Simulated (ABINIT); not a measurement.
# MgF2 (Sellaite): making up for missing bands

Aim: few bands, with and without a completion of the sum over empty states, for MgF2 (Sellaite).

Method: PBE and many-body steps on it, plane waves, in ABINIT 10.8.3.

## Step 1: Set-up

Symmetry: P4_2/mnm, No. 136, tetragonal system. The conventional cell has a = 4.625 Å, b = 4.625 Å, c = 3.052 Å, α = 90.00°, β = 90.00°, γ = 90.00°. Nearest to Mg lie 6 F at 1.98 to 2.00 Å. F has 3 Mg at 1.98 to 2.00 Å nearest. Farther neighbours and most contacts between anions are not listed.

As a file:

```cif
data_structure
_symmetry_space_group_name_H-M 'P 1'
_symmetry_Int_Tables_number 1
_cell_length_a 4.6250
_cell_length_b 4.6250
_cell_length_c 3.0520
_cell_angle_alpha 90.000
_cell_angle_beta 90.000
_cell_angle_gamma 90.000
_cell_volume 65.28
loop_
_atom_site_label
_atom_site_type_symbol
_atom_site_fract_x
_atom_site_fract_y
_atom_site_fract_z
_atom_site_occupancy
Mg1 Mg 0.00000 0.00000 0.00000 1
Mg2 Mg 0.50000 0.50000 0.50000 1
F3 F 0.30300 0.30300 0.00000 1
F4 F 0.19700 0.80300 0.50000 1
F5 F 0.69700 0.69700 0.00000 1
F6 F 0.80300 0.19700 0.50000 1
```

The cell and positions come from the Crystallography Open Database and are kept as given unless a step says otherwise.

## Step 2: Empty states on the mesh, 4×4×4 mesh, 100 bands

This step: ABINIT 10.8.3; DFT, PBE, plane waves, norm-conserving pseudopotentials.

The sums over transitions need many empty states on a uniform mesh; this step solves for them.

run.abi reads:

```
acell 3*1.0 Angstrom
rprim 
  4.625000000000 0.000000000000 0.000000000000
  0.000000000000 4.625000000000 0.000000000000
  0.000000000000 0.000000000000 3.052000000000
ntypat 2
znucl 12 9
natom 6
typat 1 1 2 2 2 2
xred 
  0.000000000000 0.000000000000 0.000000000000
  0.500000000000 0.500000000000 0.500000000000
  0.303000000000 0.303000000000 0.000000000000
  0.197000000000 0.803000000000 0.500000000000
  0.697000000000 0.697000000000 0.000000000000
  0.803000000000 0.197000000000 0.500000000000
pp_dirpath "pseudos"
pseudos "Mg.upf, F.upf"
ecut 38
ngkpt 4 4 4
nshiftk 1
shiftk 0 0 0
kptopt 1
chksymbreak 0
iscf -2
irdden 1
istwfk *1
nband 100
nbdbuf 8
tolwfr 1e-09
nstep 60
prtvol 0
indata_prefix "in"
outdata_prefix "out"
tmpdata_prefix "tmp"
```

On the command line:

```console
OMP_NUM_THREADS=1 mpirun -n 8 abinit run.abi > log
```

Numbers of over 12 decimals in the logs are rounded to 6 here.

Log:

```text
.Version 10.8.3 of ABINIT. v10.8.2 released Aug 2026.

 Symmetries : space group P4_2/m n m (#136); Bravais tP (primitive tetrag.)
[... echo of the input left out ...]
== DATASET  1 ==================================================================
-   mpi_nproc: 8, omp_nthreads: 1 (-1 if OMP is not activated)

--- !DatasetInfo
iteration_state: {dtset: 1, }
dimensions: {natom: 6, nkpt: 18, mband: 100, nsppol: 1, nspinor: 1, nspden: 1, mpw: 4960, }
cutoff_energies: {ecut:  38.0, pawecutdg:  -1.0, }
[...]
1.90051    1.91199    1.92231    2.03189    2.03189    2.03891    2.05574    2.10029
   2.10235    2.16837    2.20476    2.20476    2.25211    2.25936    2.25936    2.31655
   2.33657    2.36492    2.36568    2.38064
 prteigrs : prtvol=0 or 1, do not print more k-points.

== END DATASET(S) ==============================================================
================================================================================

 -outvars: echo values of variables after computation  --------
            nband         100
             nkpt          18
          spgroup         136
 [... the other variables as echoed above ...]

 Calculation completed.
```

Wall time 45 s (8 MPI ranks of AMD EPYC 7R43, shared host); peak memory 0.73 GiB; 5.9 min of CPU time.

Numbers from this step:

| Quantity | Value |
| --- | --- |
| gap | 7.152 eV |
| k of the valence top | 0, 0, 0 |
| k of the conduction bottom | 0, 0, 0 |
| least direct gap | 7.152 eV |
| k points computed | 18 |
| lowest point of the top converged band, above the valence top | 55.7058 eV |

On this mesh the gap is 7.152 eV.

The density comes from a self-consistent run that is not shown.

## Step 3: Screening, 4×4×4 mesh, 92 bands, screening to 122.5 eV

The RPA dielectric matrix is built and inverted for each q.

This step: RPA screening on PBE, plane waves, norm-conserving pseudopotentials.

Changes to run.abi since step 2:

```diff
@@ -24,10 +24,11 @@
 chksymbreak 0
-iscf -2
-irdden 1
 istwfk *1
-nband 100
-nbdbuf 8
-tolwfr 1e-09
-nstep 60
-prtvol 0
+occopt 1
+irdwfk 1
+optdriver 3
+nband 92
+ecuteps 4.5
+inclvkb 2
+awtr 1
+symchi 1
 indata_prefix "in"
```

Log:

```text
.Version 10.8.3 of ABINIT. v10.8.2 released Aug 2026.

 Symmetries : space group P4_2/m n m (#136); Bravais tP (primitive tetrag.)
[... echo of the input left out ...]
== DATASET  1 ==================================================================
-   mpi_nproc: 8, omp_nthreads: 1 (-1 if OMP is not activated)

--- !DatasetInfo
iteration_state: {dtset: 1, }
dimensions: {natom: 6, nkpt: 18, mband: 92, nsppol: 1, nspinor: 1, nspden: 1, mpw: 4960, }
cutoff_energies: {ecut:  38.0, pawecutdg:  -1.0, }
electrons: {nelect:   4.80000000E+01, charge:   0.00000000E+00, occopt:   1.00000000E+00, tsmear:   1.00000000E-02, }

 SCREENING: Calculation of the susceptibility and dielectric matrices

 Based on a program developped by R.W. Godby, V. Olevano, G. Onida, and L. Reining.
 Incorporated in ABINIT by V. Olevano, G.-M. Rignanese, and M. Torrent.
.Using double precision arithmetic ; gwpc =  8

[... cell and pseudopotentials left out ...]
--------------------------------------------------------------------------------

 ==== K-mesh for the wavefunctions ====
 Number of points in the irreducible wedge :    18
[... list of points left out ...]
 Together with 16 symmetry operations and time-reversal symmetry
 yields    64 points in the full Brillouin Zone.

 ==== Q-mesh for the screening function ====
 Number of points in the irreducible wedge :    18
[... list of points left out ...]
 Together with 16 symmetry operations and time-reversal symmetry
 yields    64 points in the full Brillouin Zone.

 setmesh: FFT mesh size selected  =    36x   36x   24
          total number of points  =        31104

 vcoul_init : cutoff-mode = AUXILIARY_FUNCTION
 q-points for optical limit:   1
     1)      0.000010    0.000020    0.000030

- screening: taking advantage of time-reversal symmetry
- Maximum band index for partially occupied states nbvw = 24
- Remaining bands to be divided among processors   nbcw = 68
- Number of bands treated by each node ~8

 Number of electrons calculated from density =   48.0000; Expected =   48.0000
 average of density, n =  0.108952
 r_s =    1.2988
 omega_plasma =   31.8401 [eV]

 calculating chi0 at frequencies [eV] :
  1    0.000000E+00    0.000000E+00
  2    0.000000E+00    3.184006E+01

--------------------------------------------------------------------------------
  q-point number  1        q = ( 0.000000, 0.000000, 0.000000) [r.l.u.]
--------------------------------------------------------------------------------
[... chi0 elements left out ...]
 For q-point:  0.000010 0.000020 0.000030
  dielectric constant =   1.9379
  dielectric constant without local fields =   2.0272

  Average fulfillment of the sum rule on Im[epsilon] for q-point    1 :     38.12  [%]
[... wings left out ...]
  q-point number  2        q = ( 0.250000, 0.000000, 0.000000) [r.l.u.]
--------------------------------------------------------------------------------
[... chi0 elements left out ...]
  Average fulfillment of the sum rule on Im[epsilon] for q-point    2 :     49.66  [%]

 [... 16 further q-points ...]
```

Wall time 1.8 min (8 MPI ranks); peak memory 3.3 GiB.

This step gave:

| Item | Value |
| --- | --- |
| ε∞ with local fields, on this mesh, along the program's q direction | 1.938 |
| the same without local fields | 2.027 |
| plasma frequency | 31.84 eV |
| plane waves in the screening matrix | 197 |

Local fields lower ε∞ by 4 %. On a Γ-centred mesh this coarse the value itself is usually too large, while a short band sum pulls it down.

## Step 4: 92 bands

The self-energy is evaluated for the states that the input lists, and the levels follow from it, in one-shot runs by the linearised quasiparticle equation.

This step: G0W0 on PBE, plane waves, norm-conserving pseudopotentials.

Changes to run.abi since step 3:

```diff
@@ -27,8 +27,15 @@
 irdwfk 1
-optdriver 3
+optdriver 4
 nband 92
+gwcalctyp 0
+ecutsigx 38
+symsigma 1
+nkptgw 1
+kptgw 
+  0.0000000000 0.0000000000 0.0000000000
+bdgw 
+  22 27
 ecuteps 4.5
-inclvkb 2
-awtr 1
-symchi 1
+irdscr 1
+ppmodel 1
 indata_prefix "in"
```

Log:

```text
.Version 10.8.3 of ABINIT. v10.8.2 released Aug 2026.

 Symmetries : space group P4_2/m n m (#136); Bravais tP (primitive tetrag.)
[... echo of the input left out ...]
== DATASET  1 ==================================================================
-   mpi_nproc: 8, omp_nthreads: 1 (-1 if OMP is not activated)

--- !DatasetInfo
iteration_state: {dtset: 1, }
dimensions: {natom: 6, nkpt: 18, mband: 92, nsppol: 1, nspinor: 1, nspden: 1, mpw: 4960, }
cutoff_energies: {ecut:  38.0, pawecutdg:  -1.0, }
electrons: {nelect:   4.80000000E+01, charge:   0.00000000E+00, occopt:   1.00000000E+00, tsmear:   1.00000000E-02, }

 SIGMA: Calculation of the GW corrections

 Based on a program developped by R.W. Godby, V. Olevano, G. Onida, and L. Reining.
 Incorporated in ABINIT by V. Olevano, G.-M. Rignanese, and M. Torrent.
.Using double precision arithmetic ; gwpc =  8

[... cell and pseudopotentials left out ...]
--------------------------------------------------------------------------------

 ==== K-mesh for the wavefunctions ====
 Number of points in the irreducible wedge :    18
[... list of points left out ...]
 Together with 16 symmetry operations and time-reversal symmetry
 yields    64 points in the full Brillouin Zone.

 ==== Q-mesh for screening function ====
 Number of points in the irreducible wedge :    18
[... list of points left out ...]
 Together with 16 symmetry operations and time-reversal symmetry
 yields    64 points in the full Brillouin Zone.

 vcoul_init : cutoff-mode = AUXILIARY_FUNCTION
 q-points for optical limit:   1
     1)      0.000010    0.000020    0.000030
 setmesh: FFT mesh size selected  =    50x   50x   36
          total number of points  =        90000

 Number of electrons calculated from density =   48.0000; Expected =   48.0000
 average of density, n =  0.108952
 r_s =    1.2988
 omega_plasma =   31.8401 [eV]

 === KS Band Gaps ===
  >>>> For spin  1
   Minimum direct gap =   7.1515 [eV], located at k-point      :   0.0000  0.0000  0.0000
   Fundamental gap    =   7.1515 [eV], Top of valence bands at :   0.0000  0.0000  0.0000
                                       Bottom of conduction at :   0.0000  0.0000  0.0000
 SIGMA fundamental parameters:
 PLASMON POLE MODEL  1
 number of plane-waves for SigmaX                 4905
 number of plane-waves for SigmaC and W            197
 number of plane-waves for wavefunctions          4905
 number of bands                                    92
 number of independent spin polarizations            1
 number of spinorial components                      1
 number of k-points in IBZ                          18
 number of q-points in IBZ                          18
 number of symmetry operations                      16
 number of k-points in BZ                           64
 number of q-points in BZ                           64
 number of frequencies for dSigma/dE                 9
 frequency step for dSigma/dE [eV]                0.25
 number of omega for Sigma on real axis              0
 max omega for Sigma on real axis  [eV]           0.00
 zcut for avoiding poles [eV]                     0.10

 EPSILON^-1 parameters (SCR file):
 dimension of the eps^-1 matrix on file            197
 dimension of the eps^-1 matrix used               197
 number of plane-waves for wavefunctions          4905
 number of bands                                    92
 number of q-points in IBZ                          18
 number of frequencies                               2
 number of real frequencies                          1
 number of imag frequencies                          1

 matrix elements of self-energy operator (all in [eV])

 Perturbative Calculation

--- !SelfEnergy_ee
iteration_state: {dtset: 1, }
kpoint     : [   0.000,    0.000,    0.000, ]
spin       : 1
KS_gap     :    7.151
QP_gap     :   11.162
Delta_QP_KS:    4.011
data: !SigmaeeData |
     Band     E0 <VxcDFT>   SigX SigC(E0)      Z dSigC/dE  Sig(E)    E-E0       E
       22  -0.260 -23.179 -30.856   4.844   0.837  -0.195 -25.550  -2.370  -2.630
       23  -0.260 -23.179 -30.856   4.844   0.837  -0.195 -25.550  -2.370  -2.630
       24   0.068 -23.230 -31.033   4.945   0.835  -0.197 -25.617  -2.387  -2.319
       25   7.219 -11.043  -6.580  -2.662   0.901  -0.109  -9.420   1.624   8.843
       26  12.373 -10.209  -5.029  -2.939   0.900  -0.111  -8.192   2.017  14.390
       27  12.373 -10.209  -5.029  -2.939   0.900  -0.111  -8.192   2.017  14.390

== END DATASET(S) ==============================================================
================================================================================

 -outvars: echo values of variables after computation  --------
           etotal      0.0000000000E+00
            nband          92
             nkpt          18
          spgroup         136
 [... the other variables as echoed above ...]

 Calculation completed.
```

Wall time 13 s (8 MPI ranks); peak memory 2 GiB.

Numbers from this step:

- G0W0 gap on the points computed: 11.16 eV
- starting gap on the mesh: 7.152 eV
- k of the valence top: 0, 0, 0
- k of the conduction bottom: 0, 0, 0
- Z at the valence top: 0.835
- Z at the conduction bottom: 0.901
- least direct G0W0 gap on the computed points: 11.16 eV

The gap on the mesh goes from 7.15 eV to 11.16 eV, a correction of +4.01 eV.

## Step 5: Screening, 4×4×4 mesh, 32 bands, screening to 122.5 eV

This step: RPA screening on PBE, plane waves, norm-conserving pseudopotentials.

Changes to run.abi since step 4:

```diff
@@ -27,15 +27,8 @@
 irdwfk 1
-optdriver 4
-nband 92
-gwcalctyp 0
-ecutsigx 38
-symsigma 1
-nkptgw 1
-kptgw 
-  0.0000000000 0.0000000000 0.0000000000
-bdgw 
-  22 27
+optdriver 3
+nband 32
 ecuteps 4.5
-irdscr 1
-ppmodel 1
+inclvkb 2
+awtr 1
+symchi 1
 indata_prefix "in"
```

Log:

```text
.Version 10.8.3 of ABINIT. v10.8.2 released Aug 2026.

 Symmetries : space group P4_2/m n m (#136); Bravais tP (primitive tetrag.)
[... echo of the input left out ...]
== DATASET  1 ==================================================================
-   mpi_nproc: 8, omp_nthreads: 1 (-1 if OMP is not activated)

--- !DatasetInfo
iteration_state: {dtset: 1, }
dimensions: {natom: 6, nkpt: 18, mband: 32, nsppol: 1, nspinor: 1, nspden: 1, mpw: 4960, }
cutoff_energies: {ecut:  38.0, pawecutdg:  -1.0, }
electrons: {nelect:   4.80000000E+01, charge:   0.00000000E+00, occopt:   1.00000000E+00, tsmear:   1.00000000E-02, }

 SCREENING: Calculation of the susceptibility and dielectric matrices

 Based on a program developped by R.W. Godby, V. Olevano, G. Onida, and L. Reining.
 Incorporated in ABINIT by V. Olevano, G.-M. Rignanese, and M. Torrent.
.Using double precision arithmetic ; gwpc =  8

[... cell and pseudopotentials left out ...]
--------------------------------------------------------------------------------

 ==== K-mesh for the wavefunctions ====
 Number of points in the irreducible wedge :    18
[... list of points left out ...]
 Together with 16 symmetry operations and time-reversal symmetry
 yields    64 points in the full Brillouin Zone.

 ==== Q-mesh for the screening function ====
 Number of points in the irreducible wedge :    18
[... list of points left out ...]
 Together with 16 symmetry operations and time-reversal symmetry
 yields    64 points in the full Brillouin Zone.

 setmesh: FFT mesh size selected  =    36x   36x   24
          total number of points  =        31104

 vcoul_init : cutoff-mode = AUXILIARY_FUNCTION
 q-points for optical limit:   1
     1)      0.000010    0.000020    0.000030

- screening: taking advantage of time-reversal symmetry
- Maximum band index for partially occupied states nbvw = 24
- Remaining bands to be divided among processors   nbcw = 8
- Number of bands treated by each node ~1

 Number of electrons calculated from density =   48.0000; Expected =   48.0000
 average of density, n =  0.108952
 r_s =    1.2988
 omega_plasma =   31.8401 [eV]

 calculating chi0 at frequencies [eV] :
  1    0.000000E+00    0.000000E+00
  2    0.000000E+00    3.184006E+01

--------------------------------------------------------------------------------
  q-point number  1        q = ( 0.000000, 0.000000, 0.000000) [r.l.u.]
--------------------------------------------------------------------------------
[... chi0 elements left out ...]
 For q-point:  0.000010 0.000020 0.000030
  dielectric constant =   1.6232
  dielectric constant without local fields =   1.6433

  Average fulfillment of the sum rule on Im[epsilon] for q-point    1 :      6.04  [%]
[... wings left out ...]
  q-point number  2        q = ( 0.250000, 0.000000, 0.000000) [r.l.u.]
--------------------------------------------------------------------------------
[... chi0 elements left out ...]
  Average fulfillment of the sum rule on Im[epsilon] for q-point    2 :     11.63  [%]

 [... 16 further q-points ...]
```

It took 29 s on 8 MPI ranks; peak memory 2.8 GiB.

Numbers from this step:

```
ε∞ with local fields, on this mesh, along the program's q direction : 1.623
the same without local fields                                       : 1.643
plasma frequency                                                    : 31.84 eV
plane waves in the screening matrix                                 : 197
```

[end of part 1 of 2]

[Paths, hosts, dates, memory and timing lines, banners, echoed tables and standing remarks are left out of the program output.]

[Logs are printed without paths, hosts, clocks, repeated set-up lines and the standing remarks that a program may print on its own settings, such as how far it seeks lower states.]

[Runs of the session that timed out or met a known fault of the program may be left out.]

[Hosts, paths, dates, database ids (printed as entryN), source tags and the programs' standing remarks are cut or masked in the printed files.]

[G0W0 gaps are taken among the corrected bands and points alone; a level outside them can change the order at an edge.]

[Where the unnamed code stands beside ABINIT at settings called matched, ABINIT's density can come from a denser mesh and the files from another edition; pairs whose starting gaps differed by over 0.03 eV were left out, so agreement reads better than it is.]
